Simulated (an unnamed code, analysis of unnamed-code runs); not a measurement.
Records of electronic-structure calculations.

### Vibrations at F_i in K2TiF6 (P-3m1)

The cell holds 55 atoms: 12 K, 6 Ti and 37 F. Its edges and angles: a = 9.876 Å, b = 9.876 Å, c = 9.207 Å, α = 90.0°, β = 90.0°, γ = 120.0°. It derives from K2TiF6 (space group P-3m1). Nearest the centre at fractional (0.180, 0.846, 0.011): F55 at 1.22 Å, F37 at 1.95 Å, F41 at 1.95 Å, K5 at 2.07 Å, K28 at 2.41 Å, F25 at 2.49 Å, F22 at 2.50 Å, Ti7 at 3.01 Å.

```yaml
method: plane-wave PAW DFT, r2SCAN; finite-displacement force constants among the atoms nearest to a defect, the others at rest; PAW set soft_1
program: unnamed code
settings: cutoff 500 eV, 1×1×1 k-mesh, smearing width 0.01 eV, host energy dense -1162.48 eV/atom, host miss at planned k 0.0006507 eV/atom, planned k 1x1x1 Gamma-centred, sites displaced 9, PAW set soft 1, cell from the host's, relaxed in a run of its own
cost: 1 run, 22 min in all on 4 threads of Arm Neoverse V1, shared host (the runs of this entry)
notes: The run is spin-polarised, with a total moment of 1.00 μB a cell (absolute 1.12). One k-point samples the zone, so gaps and level spacings can miss the band edges. The program’s warnings: locked moment state unchecked and xc grid below advised for finite displacements. Limits: harmonic modes at zero temperature, the far atoms held, one cell of 55 atoms sampled at the zone centre, and r2SCAN’s own bond lengths, which move frequencies by a few per cent. The run warns that the grid of the exchange–correlation energy is coarse for finite displacements.
atoms_displaced: 9
highest_modes: 587, 571, 558, 505 cm⁻¹
highest_mode_lies_on: 4 F atoms, share 0.67
```

The highest mode among the displaced atoms lies at 587 cm⁻¹, with a share of 0.67 on 4 F atoms. No mode lies more than 3 % above the host's highest zone-centre mode (662 cm⁻¹, from a linear-response run of the host's unit cell, which may be at another functional or a lower cutoff, so it is good to some per cent); those near or below it would mix with host modes that the held atoms shut out, so they aren't local modes for certain.

[Logs are printed without paths, hosts, clocks, repeated set-up lines and the standing remarks that a program may print on its own settings, such as how far it seeks lower states.]

[Hosts, paths, dates, database ids (printed as entryN), source tags and the programs' standing remarks are cut or masked in the printed files.]
